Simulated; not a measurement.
# MgF2 (Sellaite, P4_2/mnm): optical mode 9 B1u against strain, fitted and tested on a withheld row

System: MgF2 (Sellaite, P4_2/mnm), 4 F and 2 Mg in the cell. From the study “MgF2 (Sellaite, P4_2/mnm): modes against biaxial strain in the (001) plane, that of a and b”.

Method: DFT PBEsol, scalar-relativistic, plane waves, PAW; PAW set soft_1. Settings shared by all rows: cutoff 420 eV. These are harmonic frequencies at zero temperature: anharmonic shifts, linewidths and thermal expansion are left out. The PAW files were made for PBE; the program adapts parts of them to the functional of the run, but their partial waves stay those of PBE, an approximation that was not tested in this session. Only the zone centre was solved, so an instability at another wavevector cannot show here.

Without the LO-TO term; optical modes are counted from below at rest and tracked from member to member by their patterns, and modes that stay within 0.3 cm⁻¹ of each other stand once; labels, where given, are those at rest; the 10 lowest of 11 levels; the edges not held and the atoms are relaxed in each cell.

Computed values, one withheld:

| strain (%) | optical mode 9 B1u (cm⁻¹) |
| --- | --- |
| -4 | ? |
| -3 | 432.84 |
| -2 | 427.56 |
| -1 | 422.17 |
| 0 | 416.81 |
| 1 | 411.66 |
| 2 | 406.95 |
| 3 | 402.85 |
| 4 | 399.60 |

Q: Choose a law, fit it, and give the withheld optical mode 9 B1u (strain = -4 %).

**Law.** A mode that keeps its pattern shifts smoothly with strain, linearly at first; a cubic holds the slope and its change. In symbols, ω = c0 + c1 x + c2 x² + c3 x³, x in %, with optical mode 9 B1u in cm⁻¹.

**Fit.** Least squares on 8 rows gives c0 = 416.797, c1 = -5.2871, c2 = 0.11665 and c3 = 0.032475.

| strain (%) | computed | fit | computed − fit |
| --- | --- | --- | --- |
| -3 | 432.84 | 432.831 | 0.009 |
| -2 | 427.56 | 427.578 | -0.018 |
| -1 | 422.17 | 422.168 | 0.002 |
| 0 | 416.81 | 416.797 | 0.013 |
| 1 | 411.66 | 411.659 | 0.001 |
| 2 | 406.95 | 406.949 | 0.001 |
| 3 | 402.85 | 402.862 | -0.012 |
| 4 | 399.60 | 399.593 | 0.007 |

At zero strain the mode shifts by -5.29 cm⁻¹, or -1.27 %, for each percent of strain.

**Prediction.** At strain = -4 % the law predicts 437.733 cm⁻¹. The computed value is 437.77 cm⁻¹, 0.037 above the prediction (under 0.1 % of it). The row lies beyond the fitted rows, so this is an extrapolation. The miss is 3.7 times the rms residual of the fit, 0.010.

Measured cost of this study's runs, whether or not they are used above (PBEsol, MgF2, 6 atoms, cutoff 420 eV), all on 4 threads of Arm Neoverse V2, shared host:

| run | k-mesh | runs | wall time |
| --- | --- | --- | --- |
| cell relaxation | 6×6×8 | 1 | 7 s |
| cell relaxation | 8×8×8 | 9 | 3.8 to 12 s each |
| DFPT phonons | 8×8×8 | 9 | 76 to 93 s each |

[Hosts, paths, dates, database ids (printed as entryN), source tags and the programs' standing remarks are cut or masked in the printed files.]
